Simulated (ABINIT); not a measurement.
## SnS (Pnma): modes at Γ and the response to a field

Aim: the zone-centre modes of SnS (Pnma).

Method: DFT LDA, scalar-relativistic, plane waves, HGH norm-conserving pseudopotentials, in ABINIT 10.8.3.

### Step 1. The starting structure

Symmetry: Pnma, No. 62, orthorhombic system. Conventional cell: a = 11.200 Å, b = 3.987 Å, c = 4.334 Å, α = 90.00°, β = 90.00°, γ = 90.00°. Sn has 3 S at 2.63 to 2.67 Å nearest. S has 3 Sn at 2.63 to 2.67 Å nearest. Farther neighbours and most contacts between anions are not listed.

### Step 2. A first look

A first run with smearing and empty bands tells whether the crystal has a gap, which decides between fixed occupations and smearing later on.

The input, probe.abi:

```
# ground state
tolvrs 1.0d-08
prtden 1
prtwf 1

# basis, mesh and filling
ecut 24.0
ixc 7
ngkpt 2 4 4
nshiftk 1
shiftk 0.0 0.0 0.0
istwfk *1
occopt 7
tsmear 0.005
nband 29
nstep 100
diemac 9.0
prtebands 0
prtgsr 0
useylm 1

# cell and atoms
acell 21.1649326 7.534338059 8.190073024
rprim 
    1.0 0.0 0.0
    0.0 1.0 0.0
    0.0 0.0 1.0
ntypat 2
znucl 50 16
natom 8
typat 1 1 1 1 2 2 2 2
xred 
    0.1194000000 0.25 0.1198000000
    0.3806000000 0.75 0.6198000000
    0.6194000000 0.25 0.3802000000
    0.8806000000 0.75 0.8802000000
    0.8508000000 0.25 0.4793000000
    0.6492000000 0.75 0.9793000000
    0.3508000000 0.25 0.0207000000
    0.1492000000 0.75 0.5207000000
pp_dirpath "./pseudo"
pseudos "Sn.hgh, S.hgh"
```

Run with:

```sh
> OMP_NUM_THREADS=1 mpirun -n 16 abinit probe.abi > probe.log
```

Numbers of over 12 decimals in the logs are rounded to 6 here.

probe.abo, the main output file:

```text
[banners, grids, parts of the stress and lines that vanish by symmetry left out]
- input  file    -> probe.abi
- output file    -> probe.abo
- root for input  files -> probei
[...]
Symmetries : space group Pn m a (# 62); Bravais oP (primitive ortho.)
[...]
mpw =        7384          nfft =      138240          nkpt =          18
[...]
== DATASET  1 ==================================================================
[...]
-    --> not optimal distribution: autoparal keyword recommended in input file <--
[...]
cutoff_energies: {ecut:  24.0, pawecutdg:  -1.0, }
[...]
Exchange-correlation functional for the present dataset will be:
  LDA: Perdew-Wang 92 LSD fit to Ceperley-Alder data - ixc=7
[...]
ETOT  1  -54.955644535099    -5.496E+01 1.866E-02 1.448E+03
 ETOT  2  -55.190871526505    -2.352E-01 5.374E-03 6.427E+02
 ETOT  3  -55.365840883334    -1.750E-01 1.730E-03 5.092E+00
 ETOT  4  -55.367288360767    -1.447E-03 6.624E-04 3.888E-02
 ETOT  5  -55.367296888055    -8.527E-06 2.034E-04 2.952E-03
 ETOT  6  -55.367297717886    -8.298E-07 1.500E-04 4.811E-05
 ETOT  7  -55.367297731598    -1.371E-08 5.398E-05 5.145E-06
 ETOT  8  -55.367297732750    -1.152E-09 8.325E-05 1.043E-07
 ETOT  9  -55.367297732773    -2.286E-11 2.796E-05 1.358E-09
 At SCF step    9       vres2   =  1.36E-09 < tolvrs=  1.00E-08 =>converged.
[...]
sigma(1 1)=  8.69943680E-05  sigma(3 2)=  0.00000000E+00
  sigma(2 2)=  1.00715089E-04  sigma(3 1)=  0.00000000E+00
  sigma(3 3)=  1.11658825E-04  sigma(2 1)=  0.00000000E+00
[...]
convergence: {deltae: -2.286E-11, res2:  1.358E-09, residm:  2.796E-05, diffor: null, }
etotal    :  -5.53672977E+01
[...]
sigma(1 1)=  8.69943680E-05  sigma(3 2)=  0.00000000E+00
  sigma(2 2)=  1.00715089E-04  sigma(3 1)=  0.00000000E+00
  sigma(3 3)=  1.11658825E-04  sigma(2 1)=  0.00000000E+00
[...]
- sigma(1 1)=  2.55946267E+00  sigma(3 2)=  0.00000000E+00
- sigma(2 2)=  2.96314022E+00  sigma(3 1)=  0.00000000E+00
- sigma(3 3)=  3.28511604E+00  sigma(2 1)=  0.00000000E+00
[...]
fcart      2.7092996044E-03 -0.0000000000E+00  1.8376862491E-03
           strten      8.6994368033E-05  1.0071508907E-04  1.1165882471E-04
================================================================================

[key lines of the parts left out:]
pressure_GPa:  -2.9359E+00
```

The job ended after 16 s (16 MPI ranks of Arm Neoverse V2, shared host).

This step gave:

| Quantity | Value |
| --- | --- |
| volume per atom | 24.19 Å³ |
| pressure | -2.936 GPa |
| gap on the k-mesh | 0.9415 eV |

A gap of 0.94 eV opens on this mesh, so the crystal is taken as an insulator; the printed pressure holds the stress of the finite basis too.

### Step 3. Relaxing the cell and atoms

The harmonic expansion needs vanishing forces, and a free crystal bears no stress, so cell and atoms are brought to rest. Stress is more sensitive to the basis than forces are: the last 3 Ha under the cutoff are smoothed with ecutsm, and the cutoff is raised above that of the later runs.

The input, relax.abi:

```
# relaxation
ionmov 2
optcell 2
dilatmx 1.08
ntime 40
tolmxf 1.0d-05
tolvrs 1.0d-14
prtwf 0
prtden 0
chksymtnons 0

# basis, mesh and filling
ecut 31.0
ecutsm 3.0
ixc 7
ngkpt 2 6 6
nshiftk 1
shiftk 0.0 0.0 0.0
istwfk *1
occopt 1
nband 20
nstep 100
diemac 9.0
prtebands 0
prtgsr 0
useylm 1

# cell and atoms
acell 21.1649326 7.534338059 8.190073024
rprim 
    1.0 0.0 0.0
    0.0 1.0 0.0
    0.0 0.0 1.0
ntypat 2
znucl 50 16
natom 8
typat 1 1 1 1 2 2 2 2
xred 
    0.1194000000 0.25 0.1198000000
    0.3806000000 0.75 0.6198000000
    0.6194000000 0.25 0.3802000000
    0.8806000000 0.75 0.8802000000
    0.8508000000 0.25 0.4793000000
    0.6492000000 0.75 0.9793000000
    0.3508000000 0.25 0.0207000000
    0.1492000000 0.75 0.5207000000
pp_dirpath "./pseudo"
pseudos "Sn.hgh, S.hgh"
```

Run with:

```sh
> OMP_NUM_THREADS=1 mpirun -n 16 abinit relax.abi > relax.log
```

relax.abo, the main output file:

```text
[banners, grids, parts of the stress and lines that vanish by symmetry left out]
- input  file    -> relax.abi
- output file    -> relax.abo
- root for input  files -> relaxi
[...]
Symmetries : space group Pn m a (# 62); Bravais oP (primitive ortho.)
[...]
mpw =       13610          nfft =      259200          nkpt =          32
[...]
== DATASET  1 ==================================================================
[...]
cutoff_energies: {ecut:  31.0, pawecutdg:  -1.0, }
[...]
Exchange-correlation functional for the present dataset will be:
  LDA: Perdew-Wang 92 LSD fit to Ceperley-Alder data - ixc=7
[...]
ETOT  1  -54.908393535063    -5.491E+01 4.964E-02 2.618E+03
 ETOT  2  -55.215988756692    -3.076E-01 4.081E-03 1.062E+03
 ETOT  3  -55.368101493712    -1.521E-01 1.558E-03 9.289E+00
 ETOT  4  -55.369687869350    -1.586E-03 2.164E-04 7.688E-02
 ETOT  5  -55.369705863680    -1.799E-05 1.949E-05 8.871E-03
[...]
At SCF step   18       vres2   =  4.38E-15 < tolvrs=  1.00E-14 =>converged.
[...]
sigma(1 1)=  8.01444734E-05  sigma(3 2)=  0.00000000E+00
  sigma(2 2)=  8.97614325E-05  sigma(3 1)=  0.00000000E+00
  sigma(3 3)=  8.64032204E-05  sigma(2 1)=  0.00000000E+00
[...]
convergence: {deltae: -1.691E-12, res2:  4.375E-15, residm:  1.251E-15, diffor: null, }
etotal    :  -5.53697086E+01
[...]
ETOT  1  -55.369893804984    -5.537E+01 3.314E-02 6.309E+00
[...]
At SCF step   13       vres2   =  3.13E-15 < tolvrs=  1.00E-14 =>converged.
[...]
sigma(1 1)=  6.48326753E-05  sigma(3 2)=  0.00000000E+00
  sigma(2 2)=  7.37250360E-05  sigma(3 1)=  0.00000000E+00
  sigma(3 3)=  7.10811645E-05  sigma(2 1)=  0.00000000E+00
[...]
convergence: {deltae: -2.487E-13, res2:  3.129E-15, residm:  3.169E-14, diffor: null, }
etotal    :  -5.53705236E+01
[...]
ETOT  1  -55.361682161510    -5.536E+01 2.605E+03 1.064E+02
[...]
At SCF step   14       vres2   =  1.27E-16 < tolvrs=  1.00E-14 =>converged.
[...]
sigma(1 1)= -1.78684960E-06  sigma(3 2)=  0.00000000E+00
  sigma(2 2)=  1.06054244E-06  sigma(3 1)=  0.00000000E+00
  sigma(3 3)=  3.17134776E-06  sigma(2 1)=  0.00000000E+00
[...]
convergence: {deltae:  7.319E-13, res2:  1.267E-16, residm:  7.340E-15, diffor: null, }
etotal    :  -5.53719908E+01
[...]
ETOT  1  -55.372035050792    -5.537E+01 5.437E-08 5.515E-02
[...]
At SCF step   11       vres2   =  1.39E-15 < tolvrs=  1.00E-14 =>converged.
[...]
sigma(1 1)=  1.36978892E-06  sigma(3 2)=  0.00000000E+00
  sigma(2 2)=  2.79179382E-06  sigma(3 1)=  0.00000000E+00
  sigma(3 3)=  5.30343754E-06  sigma(2 1)=  0.00000000E+00
[...]
convergence: {deltae: -7.248E-13, res2:  1.395E-15, residm:  3.862E-16, diffor: null, }
etotal    :  -5.53720432E+01
[...]
ETOT  1  -55.369278999384    -5.537E+01 2.447E+00 2.280E+01
[...]
sigma(1 1)=  1.87544429E-05  sigma(3 2)=  0.00000000E+00
  sigma(2 2)=  2.05590033E-06  sigma(3 1)=  0.00000000E+00
[...]
convergence: {deltae: -1.350E-13, res2:  5.854E-15, residm:  2.546E-14, diffor: null, }
etotal    :  -5.53724290E+01
[...]
ETOT  1  -55.371536442249    -5.537E+01 1.210E+02 7.634E+00
[...]
convergence: {deltae: -2.274E-13, res2:  5.010E-15, residm:  5.819E-15, diffor: null, }
etotal    :  -5.53724974E+01
[...]
ETOT  1  -55.372340071128    -5.537E+01 1.656E+00 1.469E+00
[...]
convergence: {deltae:  4.547E-13, res2:  5.658E-15, residm:  8.465E-15, diffor: null, }
etotal    :  -5.53725176E+01
[...]
ETOT  1  -55.372472301331    -5.537E+01 3.920E-02 4.952E-01
[...]
convergence: {deltae: -1.279E-12, res2:  3.129E-15, residm:  2.500E-15, diffor: null, }
etotal    :  -5.53725344E+01
[...]
ETOT  1  -55.372510877887    -5.537E+01 3.656E+04 3.193E-01
[...]
convergence: {deltae: -1.791E-12, res2:  1.450E-15, residm:  2.652E-15, diffor: null, }
etotal    :  -5.53725555E+01
[...]
ETOT  1  -55.372555699518    -5.537E+01 1.021E-01 1.530E-01
[...]
convergence: {deltae: -8.313E-13, res2:  9.504E-16, residm:  9.120E-17, diffor: null, }
etotal    :  -5.53725686E+01
[...]
convergence: {deltae:  1.421E-12, res2:  8.811E-15, residm:  6.967E-16, diffor: null, }
etotal    :  -5.53725747E+01
[...]
convergence: {deltae: -8.242E-13, res2:  5.489E-15, residm:  3.829E-16, diffor: null, }
etotal    :  -5.53725786E+01
[...]
convergence: {deltae:  6.963E-13, res2:  1.009E-15, residm:  1.893E-15, diffor: null, }
etotal    :  -5.53725837E+01
[...]
convergence: {deltae:  7.816E-13, res2:  7.399E-15, residm:  1.029E-16, diffor: null, }
etotal    :  -5.53725961E+01
[...]
convergence: {deltae: -1.847E-13, res2:  8.425E-15, residm:  1.905E-12, diffor: null, }
etotal    :  -5.53725984E+01
[...]
convergence: {deltae:  1.350E-12, res2:  3.031E-15, residm:  1.505E-17, diffor: null, }
etotal    :  -5.53725985E+01
[...]
ETOT  1  -55.372598402537    -5.537E+01 2.141E-02 1.229E-03
[...]
convergence: {deltae:  6.395E-13, res2:  8.392E-16, residm:  8.420E-18, diffor: null, }
etotal    :  -5.53725985E+01
[...]
ETOT  1  -55.372598238271    -5.537E+01 2.580E-03 4.775E-03
[...]
convergence: {deltae:  1.279E-12, res2:  9.677E-15, residm:  5.879E-17, diffor: null, }
etotal    :  -5.53725986E+01
[...]
ETOT  1  -55.372598058850    -5.537E+01 1.553E-06 9.203E-03
[...]
convergence: {deltae:  1.450E-12, res2:  1.990E-15, residm:  8.701E-17, diffor: null, }
etotal    :  -5.53725987E+01
[...]
ETOT  1  -55.372598194313    -5.537E+01 1.258E-06 9.245E-03
[...]
convergence: {deltae:  2.274E-13, res2:  1.148E-15, residm:  1.776E-16, diffor: null, }
etotal    :  -5.53725989E+01
[...]
ETOT  1  -55.372598876627    -5.537E+01 1.825E-03 8.010E-04
[...]
At SCF step    9       vres2   =  1.42E-15 < tolvrs=  1.00E-14 =>converged.
[...]
sigma(2 2)= -2.65776801E-07  sigma(3 1)=  0.00000000E+00
  sigma(3 3)= -9.44611446E-08  sigma(2 1)=  0.00000000E+00
[...]
convergence: {deltae: -3.837E-13, res2:  1.417E-15, residm:  9.204E-17, diffor: null, }
etotal    :  -5.53725990E+01
[...]
ETOT  1  -55.372598878504    -5.537E+01 3.499E-09 1.835E-03
[...]
ETOT  8  -55.372598994235     6.821E-13 1.238E-16 1.059E-13
 ETOT  9  -55.372598994234     1.180E-12 3.583E-17 1.377E-15
 At SCF step    9       vres2   =  1.38E-15 < tolvrs=  1.00E-14 =>converged.
[...]
sigma(1 1)= -6.66184532E-08  sigma(3 2)=  0.00000000E+00
  sigma(2 2)= -6.16302634E-08  sigma(3 1)=  0.00000000E+00
  sigma(3 3)= -6.72495427E-09  sigma(2 1)=  0.00000000E+00
[...]
convergence: {deltae:  1.180E-12, res2:  1.377E-15, residm:  3.583E-17, diffor: null, }
etotal    :  -5.53725990E+01
[...]
At Broyd/MD step  36, gradients are converged :
[...]
sigma(1 1)= -6.66184532E-08  sigma(3 2)=  0.00000000E+00
  sigma(2 2)= -6.16302634E-08  sigma(3 1)=  0.00000000E+00
  sigma(3 3)= -6.72495427E-09  sigma(2 1)=  0.00000000E+00
[...]
- sigma(1 1)= -1.95998256E-03  sigma(3 2)=  0.00000000E+00
- sigma(2 2)= -1.81322495E-03  sigma(3 1)=  0.00000000E+00
- sigma(3 3)= -1.97854986E-04  sigma(2 1)=  0.00000000E+00
[...]
fcart     -3.5043455914E-06 -2.5847234874E-29 -3.2163831996E-07
           strten     -6.6618453193E-08 -6.1630263406E-08 -6.7249542705E-09
================================================================================

[key lines of the parts left out:]
pressure_GPa:   1.3237E-03
Total energy (etotal) [Ha]= -5.53725989942343E+01
```

It took 14 min on 16 MPI ranks.

Step by step (22 of 36):

```csv
step,energy less that of the first step (eV),largest force (eV/Å),volume (Å³)
1,0.0000,0.1452,193.53
3,-0.0621,0.1561,185.97
4,-0.0635,0.1400,186.02
6,-0.0759,0.0217,183.75
8,-0.0769,0.0136,182.81
9,-0.0775,0.0164,182.55
11,-0.0780,0.0252,182.78
13,-0.0782,0.0153,183.02
14,-0.0784,0.0098,182.99
16,-0.0784,0.0093,182.79
18,-0.0784,0.0082,182.71
19,-0.0785,0.0073,182.65
21,-0.0785,0.0058,182.66
23,-0.0786,0.0049,182.77
24,-0.0786,0.0051,182.79
26,-0.0786,0.0047,182.84
28,-0.0786,0.0022,182.79
29,-0.0786,0.0025,182.73
31,-0.0786,0.0027,182.71
33,-0.0786,0.0019,182.69
34,-0.0786,0.0015,182.69
36,-0.0787,0.0002,182.71
```

```csv
"conventional cell, symmetrised",before,after,change
a (Å),11.200,10.984,-1.9 %
b (Å),3.987,3.940,-1.2 %
c (Å),4.334,4.222,-2.6 %
volume (Å³/atom),24.19,22.84,-5.6 %
```

The atoms that moved most (Å, as changes of fractional coordinates times the final cell):

```csv
atom,dx,dy,dz,length
Sn1,-0.014,0.000,-0.027,0.030
Sn2,0.014,0.000,-0.027,0.030
Sn4,0.014,0.000,0.027,0.030
Sn3,-0.014,0.000,0.027,0.030
S5,0.023,0.000,-0.006,0.024
S6,-0.023,0.000,-0.006,0.024
S7,0.023,0.000,0.006,0.024
S8,-0.023,0.000,0.006,0.024
```

Numbers from this step:

| Property | Result |
| --- | --- |
| volume per atom | 22.84 Å³ |
| pressure | 0.001324 GPa |

The volume changes by -5.6 % in this run and stands -5.6 % from the first cell.

### Step 4. Self-consistent run for the response

The response is built on these wavefunctions, so the potential is converged far more tightly than an energy would need. The mesh is shifted off Γ, since shifted meshes converge sums over the zone faster.

The input, gs.abi:

```
# ground state
tolvrs 1.0d-16
prtden 1
prtwf 1

# basis, mesh and filling
ecut 24.0
ixc 7
ngkpt 2 6 6
nshiftk 1
shiftk 0.5 0.5 0.5
istwfk *1
occopt 1
nband 20
nstep 100
diemac 9.0
prtebands 0
prtgsr 0
useylm 1

# cell and atoms
acell 20.756457 7.445003615 7.978900009
rprim 
    1.0 0.0 0.0
    0.0 1.0 0.0
    0.0 0.0 1.0
ntypat 2
znucl 50 16
natom 8
typat 1 1 1 1 2 2 2 2
xred 
    0.1181686546 0.25 0.1134904483
    0.3818313454 0.75 0.6134904483
    0.6181686546 0.25 0.3865095517
    0.8818313454 0.75 0.8865095517
    0.8528670407 0.25 0.4777708021
    0.6471329593 0.75 0.9777708021
    0.3528670408 0.25 0.0222291979
    0.1471329592 0.75 0.5222291979
pp_dirpath "./pseudo"
pseudos "Sn.hgh, S.hgh"
```

Run with:

```sh
> OMP_NUM_THREADS=1 mpirun -n 16 abinit gs.abi > gs.log
```

gs.abo, the main output file:

```text
[banners, grids, parts of the stress and lines that vanish by symmetry left out]
- input  file    -> gs.abi
- output file    -> gs.abo
- root for input  files -> gsi
[...]
Symmetries : space group Pn m a (# 62); Bravais oP (primitive ortho.)
[...]
mpw =        6943          nfft =      124416          nkpt =           9
[...]
== DATASET  1 ==================================================================
[...]
-    --> not optimal distribution: autoparal keyword recommended in input file <--
[...]
cutoff_energies: {ecut:  24.0, pawecutdg:  -1.0, }
[...]
Exchange-correlation functional for the present dataset will be:
  LDA: Perdew-Wang 92 LSD fit to Ceperley-Alder data - ixc=7
[...]
ETOT  1  -54.948350703610    -5.495E+01 3.512E-02 1.167E+03
 ETOT  2  -55.244249238048    -2.959E-01 2.826E-04 4.293E+02
 ETOT  3  -55.369619084189    -1.254E-01 6.458E-04 3.593E+00
 ETOT  4  -55.370784323931    -1.165E-03 7.480E-06 1.484E-02
 ETOT  5  -55.370789496626    -5.173E-06 2.478E-07 1.581E-03
[...]
ETOT 13  -55.370790038044    -9.237E-13 9.387E-18 4.654E-15
 ETOT 14  -55.370790038044     6.040E-13 4.048E-19 1.577E-17
 At SCF step   14       vres2   =  1.58E-17 < tolvrs=  1.00E-16 =>converged.
[...]
sigma(1 1)=  2.35725096E-05  sigma(3 2)=  0.00000000E+00
  sigma(2 2)=  1.67796231E-05  sigma(3 1)=  0.00000000E+00
  sigma(3 3)=  1.44469047E-05  sigma(2 1)=  0.00000000E+00
[...]
convergence: {deltae:  6.040E-13, res2:  1.577E-17, residm:  4.048E-19, diffor: null, }
etotal    :  -5.53707900E+01
[...]
sigma(1 1)=  2.35725096E-05  sigma(3 2)=  0.00000000E+00
  sigma(2 2)=  1.67796231E-05  sigma(3 1)=  0.00000000E+00
  sigma(3 3)=  1.44469047E-05  sigma(2 1)=  0.00000000E+00
[...]
- sigma(1 1)=  6.93527177E-01  sigma(3 2)=  0.00000000E+00
- sigma(2 2)=  4.93673555E-01  sigma(3 1)=  0.00000000E+00
- sigma(3 3)=  4.25042610E-01  sigma(2 1)=  0.00000000E+00
[...]
fcart     -6.2451193058E-04 -0.0000000000E+00 -2.9881824080E-04
           strten      2.3572509631E-05  1.6779623091E-05  1.4446904684E-05
================================================================================

[key lines of the parts left out:]
pressure_GPa:  -5.3741E-01
```

The job ended after 7.1 s (16 MPI ranks; 1.9 min of CPU time).

Read from the output:

* pressure: -0.5374 GPa

The cell stands at -0.54 GPa: the relaxation ran with a smoothed and higher cutoff and on another k mesh.

### Step 5. The gap at rest

Empty bands on the ground state's density check that the gap assumed so far is there in this cell.

The input, gap.abi:

```
# empty bands on the ground state's density
iscf -2
getden_filepath "gso_DEN"
tolwfr 1.0d-12
nbdbuf 2
prtwf 0

# basis, mesh and filling
ecut 24.0
ixc 7
ngkpt 2 6 6
nshiftk 1
shiftk 0.0 0.0 0.0
istwfk *1
occopt 1
nband 24
nstep 100
diemac 9.0
prtebands 0
prtgsr 0
useylm 1

# cell and atoms
acell 20.756457 7.445003615 7.978900009
rprim 
    1.0 0.0 0.0
    0.0 1.0 0.0
    0.0 0.0 1.0
ntypat 2
znucl 50 16
natom 8
typat 1 1 1 1 2 2 2 2
xred 
    0.1181686546 0.25 0.1134904483
    0.3818313454 0.75 0.6134904483
    0.6181686546 0.25 0.3865095517
    0.8818313454 0.75 0.8865095517
    0.8528670407 0.25 0.4777708021
    0.6471329593 0.75 0.9777708021
    0.3528670408 0.25 0.0222291979
    0.1471329592 0.75 0.5222291979
pp_dirpath "./pseudo"
pseudos "Sn.hgh, S.hgh"
```

Run with:

```sh
> OMP_NUM_THREADS=1 mpirun -n 16 abinit gap.abi > gap.log
```

gap.abo, the main output file:

```text
[banners, grids, parts of the stress and lines that vanish by symmetry left out]
- input  file    -> gap.abi
- output file    -> gap.abo
- root for input  files -> gapi
[...]
Symmetries : space group Pn m a (# 62); Bravais oP (primitive ortho.)
[...]
mpw =        6960          nfft =      124416          nkpt =          32
[...]
== DATASET  1 ==================================================================
[...]
cutoff_energies: {ecut:  24.0, pawecutdg:  -1.0, }
[...]
Exchange-correlation functional for the present dataset will be:
  LDA: Perdew-Wang 92 LSD fit to Ceperley-Alder data - ixc=7
[...]
-outvars: echo values of variables after computation
            acell      2.0756457000E+01  7.4450036150E+00  7.9789000090E+00 Bohr
================================================================================
```

Run time: 9.7 s. Hardware: 16 MPI ranks.

Read from the output:

```
gap on the k-mesh : 0.6958 eV
```

In this cell the gap on the mesh is 0.70 eV, indirect (smallest direct 0.83 eV), so fixed occupations hold.

(Part 1 of 3 ends here.)

[Host names and launcher messages were left out of these logs when they were recorded.]

[Logs are printed without paths, hosts, clocks, repeated set-up lines and the standing remarks that a program may print on its own settings, such as how far it seeks lower states.]

[Hosts, paths, dates, database ids (printed as entryN), source tags and the programs' standing remarks are cut or masked in the printed files.]
